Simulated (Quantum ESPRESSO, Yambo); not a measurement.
# TePb (Fm-3m): G0W0 with Yambo, start to end, part 2 of 3

How does a plane-wave GW calculation on TePb (Fm-3m) run from the first input to the gap?

Quantum ESPRESSO 7.5 and Yambo 5.3.0; PBE and many-body steps on it, plane waves. Known limits of the many-body steps: not at the basis limit; model gap, bands may invert with spin-orbit coupling; no spin-orbit coupling; coarse k mesh.

So far. Step 2 (Ground state): The gap is direct, at (0.000, 0.000, -0.500). Step 3 (Bands along the symmetry lines): The gap is 0.738 eV, as in the run before at this level.

## 4. Empty states on the mesh, 4×4×4 mesh, 122 bands

Level of this step: DFT, PBE, plane waves, norm-conserving pseudopotentials (Quantum ESPRESSO).

The sums over transitions need many empty states on a uniform mesh; this step solves for them.

Contents of pw.in:

```
&control
  calculation = 'nscf'
  prefix = 'x'
  outdir = 'o'
  pseudo_dir = 'pseudo'
/
&system
  ibrav = 0
  nat = 2
  ntyp = 2
  ecutwfc = 88.0
  nbnd = 122
  force_symmorphic = .true.
/
&electrons
  conv_thr = 1e-9
  electron_maxstep = 80
  diago_full_acc = .true.
  diago_thr_init = 5e-6
/
ATOMIC_SPECIES
  Te 127.6 Te.upf
  Pb 207.2 Pb.upf
CELL_PARAMETERS angstrom
  -0.0000000000 3.2310000000 3.2310000000
  3.2310000000 0.0000000000 3.2310000000
  3.2310000000 3.2310000000 0.0000000000
ATOMIC_POSITIONS crystal
  Te 0.5000000000 0.5000000000 0.5000000000
  Pb 0.0000000000 0.0000000000 0.0000000000
K_POINTS automatic
  4 4 4 0 0 0
```

The run is started by

```
OMP_NUM_THREADS=1 mpirun -n 4 pw.x -nk 4 -in pw.in > pw.out
```

Output:

```text
[banner, memory and clock lines left out]
Program PWSCF v.7.5 starts

     Atomic positions and unit cell read from directory:
     o/x.save/

     Message from routine setup:
     using ibrav=0 with symmetry is DISCOURAGED, use correct ibrav instead

     G-vector sticks info

     bravais-lattice index     =            0
     lattice parameter (alat)  =       8.6348  a.u.
     unit-cell volume          =     455.2369 (a.u.)^3
     number of atoms/cell      =            2
     number of atomic types    =            2
     number of electrons       =        46.00
     number of Kohn-Sham states=          122
     kinetic-energy cutoff     =      88.0000  Ry
     charge density cutoff     =     352.0000  Ry
     Exchange-correlation= PBE
                           (   1   4   3   4   0   0   0)

     celldm(1)=   8.634771  celldm(2)=   0.000000  celldm(3)=   0.000000
     celldm(4)=   0.000000  celldm(5)=   0.000000  celldm(6)=   0.000000

     crystal axes: (cart. coord. in units of alat)
               a(1) = (  -0.000000   0.707107   0.707107 )
               a(2) = (   0.707107   0.000000   0.707107 )
               a(3) = (   0.707107   0.707107   0.000000 )

     reciprocal axes: (cart. coord. in units 2 pi/alat)
               b(1) = ( -0.707107  0.707107  0.707107 )
               b(2) = (  0.707107 -0.707107  0.707107 )
               b(3) = (  0.707107  0.707107 -0.707107 )
     Pseudo is Norm-conserving + core correction, Zval = 24.0
     Generated using ONCVPSP code by D. R. Hamann
     Using radial grid of 1294 points,  8 beta functions with:
     Pseudo is Norm-conserving + core correction, Zval = 22.0
     Generated using ONCVPSP code by D. R. Hamann
     Using radial grid of 1692 points,  7 beta functions with:
     Te               24.00   127.60000     Te( 1.00)
     Pb               22.00   207.20000     Pb( 1.00)

     48 Sym. Ops., with inversion, found

   Cartesian axes

     site n.     atom                  positions (alat units)
         1        Te     tau(   1) = (   0.7071068   0.7071068   0.7071068  )
         2        Pb     tau(   2) = (   0.0000000   0.0000000   0.0000000  )

     number of k points=     8
                       cart. coord. in units 2pi/alat
        k(    1) = (   0.0000000   0.0000000   0.0000000), wk =   0.0312500
        k(    2) = (   0.1767767   0.1767767  -0.1767767), wk =   0.2500000
        k(    3) = (  -0.3535534  -0.3535534   0.3535534), wk =   0.1250000
[...]
k(    7) = (  -0.7071068   0.0000000   0.0000000), wk =   0.0937500
        k(    8) = (  -0.7071068   0.3535534   0.0000000), wk =   0.1875000

     Dense  grid:    50701 G-vectors     FFT dimensions: (  54,  54,  54)

     The potential is recalculated from file :
     o/x.save/charge-density

     Starting wfcs are   26 randomized atomic wfcs +   96 random wfcs

     Band Structure Calculation

     End of band structure calculation

          k = 0.0000 0.0000 0.0000 (  6375 PWs)   bands (ev):

  -148.2927-129.0558 -98.3157 -98.3157 -98.3157 -70.7414 -70.7414 -70.7414
   -25.5802 -25.5802 -25.5751 -25.5751 -25.5751  -6.1430  -6.1430  -6.1347
    -6.1347  -6.1347  -1.4352   4.9817   9.2393   9.2393   9.2393  14.6642
    14.6642  14.6642  16.4103  16.4103  16.4103  17.9557  18.1886  18.6443
[...]
[... 4 further rows ...]
[...]
74.6256  75.8146

          k = 0.1768 0.1768-0.1768 (  6336 PWs)   bands (ev):

  -148.2927-129.0558 -98.3157 -98.3157 -98.3157 -70.7414 -70.7414 -70.7414
[...]
[... 4 further rows ...]
[...]
74.4367  76.1346

          k =-0.3536-0.3536 0.3536 (  6322 PWs)   bands (ev):

  -148.2927-129.0558 -98.3157 -98.3157 -98.3157 -70.7414 -70.7414 -70.7414
[...]
50.5798  50.7816  50.7900  51.1803  51.1803  53.0529  53.0529  53.1884
     [... 4 further rows ...]
    72.5589  73.1730  73.1730  73.9039  75.3660  75.3660  75.4146  76.2498
    76.8138  76.8141

          k = 0.3536 0.0000 0.0000 (  6374 PWs)   bands (ev):

     [... further k-points ...]

     highest occupied, lowest unoccupied level (ev):    10.5849   11.3227

     XML data file, pseudopotentials, collected wavefunctions
```

Run time: 20 s. Hardware: 4 MPI ranks of Arm Neoverse V1, shared host; peak memory 0.5 GiB.

Numbers from this step:

```
gap                                                           : 0.7378 eV
k of the valence top                                          : 0, 0, -0.5
k of the conduction bottom                                    : 0, 0, -0.5
least direct gap                                              : 0.7378 eV
k points computed                                             : 8
lowest point of the top converged band, above the valence top : 63.8425 eV
```

On this mesh the gap is 0.738 eV.

## 5. Conversion and set-up

This step: Yambo 5.3.0; conversion and set-up on PBE, plane waves, norm-conserving pseudopotentials.

The states are converted to the many-body program's format and the q mesh is built.

The run is started by

```
(cd o/x.save; p2y > p2y.log; mv SAVE ../..); yambo > setup.log
```

Output:

```text
 Yambo, version 5.3.0

 [02] CORE Variables Setup
 =========================

  [02.01] Unit cells
  ==================

  Cell kind             :  FCC
  Atoms in the cell     :  Te  Pb
  number of Te atoms    :  1
  number of Pb atoms    :  1

  List of atomic masses
  Mass of Te    :  127.6000
  Mass of Pb    :  207.2000

  List of atomic coordinates    : [cc]
  Te1       :  6.105705  6.105705  6.105705  order 1
  Pb1       :  0.000000  0.000000  0.000000  order 2

  Alat factors          :  6.105705  6.105705  6.105705 [a.u.]
  Direct lattice volume :  455.2369 [a.u.]
  Direct lattice vectors:  A[ 1 ]  A[ 2 ]  A[ 3 ]
   A[ 1 ]: -0.000000  1.000000  1.000000  [iru]
  -0.000000  6.105705  6.105705  [cc]
   A[ 2 ]:  1.000000  0.000000  1.000000  [iru]
   6.105705  0.000000  6.105705  [cc]
   A[ 3 ]:  1.000000  1.000000  0.000000  [iru]
   6.105705  6.105705  0.000000  [cc]

  Recip. lattice volume :  0.544882 [a.u.]
  Recip. lattice vectors:  B[ 1 ]  B[ 2 ]  B[ 3 ]
   B[ 1 ]: -0.500000  0.500000  0.500000  [iku]
  -0.514534  0.514534  0.514534  [cc]
   B[ 2 ]:  0.500000 -0.500000  0.500000  [iku]
   0.514534 -0.514534  0.514534  [cc]
   B[ 3 ]:  0.500000  0.500000 -0.500000  [iku]
   0.514534  0.514534 -0.514534  [cc]

  [02.02] Symmetries
  ==================

  Inversion symmetry    : yes
  Spatial inversion     : yes
  Inversion index       :  25
  K-space Time-reversal : no
  Magnetic symmetries   : no
  Group table correct   : yes
  Symmetries units      :  [cc]

   [S  1]:   1.0000     -0.27062E-16 -0.27062E-16 -0.27062E-16   1.0000      0.27062E-16  0.27062E-16  0.27062E-16   1.0000
   [S  2]:  -1.0000      0.27062E-16 -0.27062E-16  0.27062E-16  -1.0000      0.27062E-16 -0.27062E-16 -0.27062E-16   1.0000
   [S  3]:  -1.0000     -0.27062E-16  0.27062E-16  0.27062E-16   1.0000     -0.27062E-16 -0.27062E-16  0.27062E-16  -1.0000
[...]
[... 36 further rows ...]
   [S 47]: -0.27062E-16   1.0000      0.27062E-16  0.27062E-16 -0.27062E-16  -1.0000       1.0000      0.27062E-16 -0.27062E-16
   [S 48]: -0.27062E-16  -1.0000     -0.27062E-16  0.27062E-16  0.27062E-16   1.0000       1.0000     -0.27062E-16  0.27062E-16

  [02.03] Reciprocal space
  ========================

  nG shells         :   446
  nG charge         :   50701
  nG WFs            :   7611
  nC WFs            :   6375
  G-vecs. in first 44 shells:  [ Number ]
     1    9   15   27   51   59   65   89  113
    137   169   181   229   259   283   307   331   339
    387   411   459   531   537   561   609   645   701
[...]
1139  1211  1243  1291  1363  1411  1459  1471
  ...
  Shell energy in first 44 shells:  [ mHa ]
[...]
6751.00      6883.38      7412.87      7809.98      8471.85      8868.96      9001.34      9530.83      9927.95
[...]
Grid dimensions      :   4   4   4
  K lattice UC volume  :  0.008514 [a.u.]

  IBZ K-points                                      :   8
  BZ  K-points                                      :   64

  K/Q-points units:
  rlu = crystal or reduced units; cc = cartesian coordinates; iku = interal k-units

  K [1]          [rlu]:  0.000000  0.000000  0.000000
         WF components:   6375
  K [2]          [rlu]:  0.48139E-18  0.48139E-18  0.25000
         WF components:   6336
  K [3]          [rlu]: -0.96278E-18 -0.96278E-18 -0.50000
         WF components:   6322
  K [4]          [rlu]:  0.72382E-17  0.25000      0.25000
         WF components:   6374
  K [5]          [rlu]:  0.23959E-16  0.25000     -0.50000
         WF components:   6347
  [... 2 further k-points ...]
  K [8]          [rlu]:  0.250000 -0.500000 -0.250000
         WF components:   6352

  [02.05] Energies & Occupations
  ==============================

  [X] === General ===
  [X] Electronic Temperature                        :  0.000000  0.000000 [eV K]
  [X] Bosonic    Temperature                        :  0.000000  0.000000 [eV K]
  [X] Finite Temperature mode                       : no
  [X] El. density                                   :  0.68189E+24 [cm-3]
  [X] Fermi Level                                   :  10.58492 [eV]

  [X] === Gaps and Widths ===
  [X] Conduction Band Min                           :  0.737770 [eV]
  [X] Valence Band Max                              :  0.000000 [eV]
  [X] Filled Bands                                  :  23
  [X] Empty Bands                                   :   24  122
  [X] Direct Gap                                    :  0.737770 [eV]
  [X] Direct Gap localized at k                     :  3
  [X] Indirect Gap                                  :  0.737770 [eV]
  [X] Indirect Gap between kpts                     :  3  3
  [X] Last valence band width                       :  2.797112 [eV]
  [X] 1st conduction band width                     :  3.341498 [eV]

  E @ K [1]:  [eV]
  -158.8776 -139.6408 -108.9006 -108.9006 -108.9006  -81.3263  -81.3263  -81.3263
[...]
occ @ K [1]
[...]
E @ K [2]:  [eV]
[...]
occ @ K [2]
[...]
E @ K [3]:  [eV]
[...]
occ @ K [3]
[...]
E @ K [4]:  [eV]
[...]
occ @ K [4]
[...]
E @ K [5]:  [eV]
[...]
occ @ K [5]
[...]
[... 2 further k-points ...]
  E @ K [8]:  [eV]
[...]
occ @ K [8]
[...]
0.000000  0.000000  0.000000  0.000000  0.000000  0.000000  0.000000  0.000000
   0.000000  0.000000  0.000000  0.000000  0.000000  0.000000  0.000000  0.000000

 [03] Transferred momenta grid and indexing
 ==========================================

 IBZ Q-points                                      :   8
 BZ  Q-points                                      :   64

 K/Q-points units:
 rlu = crystal or reduced units; cc = cartesian coordinates; iku = interal k-units

 Q [1]          [rlu]:  0.000000  0.000000  0.000000
 Q [2]          [rlu]:  0.12654E-17  0.12654E-17  0.25000
 Q [3]          [rlu]: -0.25308E-17 -0.25308E-17 -0.50000
[...]
Q [7]          [rlu]: -0.14476E-16 -0.50000     -0.50000
 Q [8]          [rlu]:  0.250000 -0.500000 -0.250000

  [03.01] X indexes
  =================

   [03.01.01] Sigma indexes
   ========================

 [06] Game Over & Game summary
```

(Part 2 of 3 ends here.)

[Paths, hosts, dates, memory and timing lines, banners, echoed tables and standing remarks are left out of the program output.]

[Logs are printed without paths, hosts, clocks, repeated set-up lines and the standing remarks that a program may print on its own settings, such as how far it seeks lower states.]

[Runs of the session that timed out or met a known fault of the program may be left out.]

[Hosts, paths, dates, database ids (printed as entryN), source tags and the programs' standing remarks are cut or masked in the printed files.]
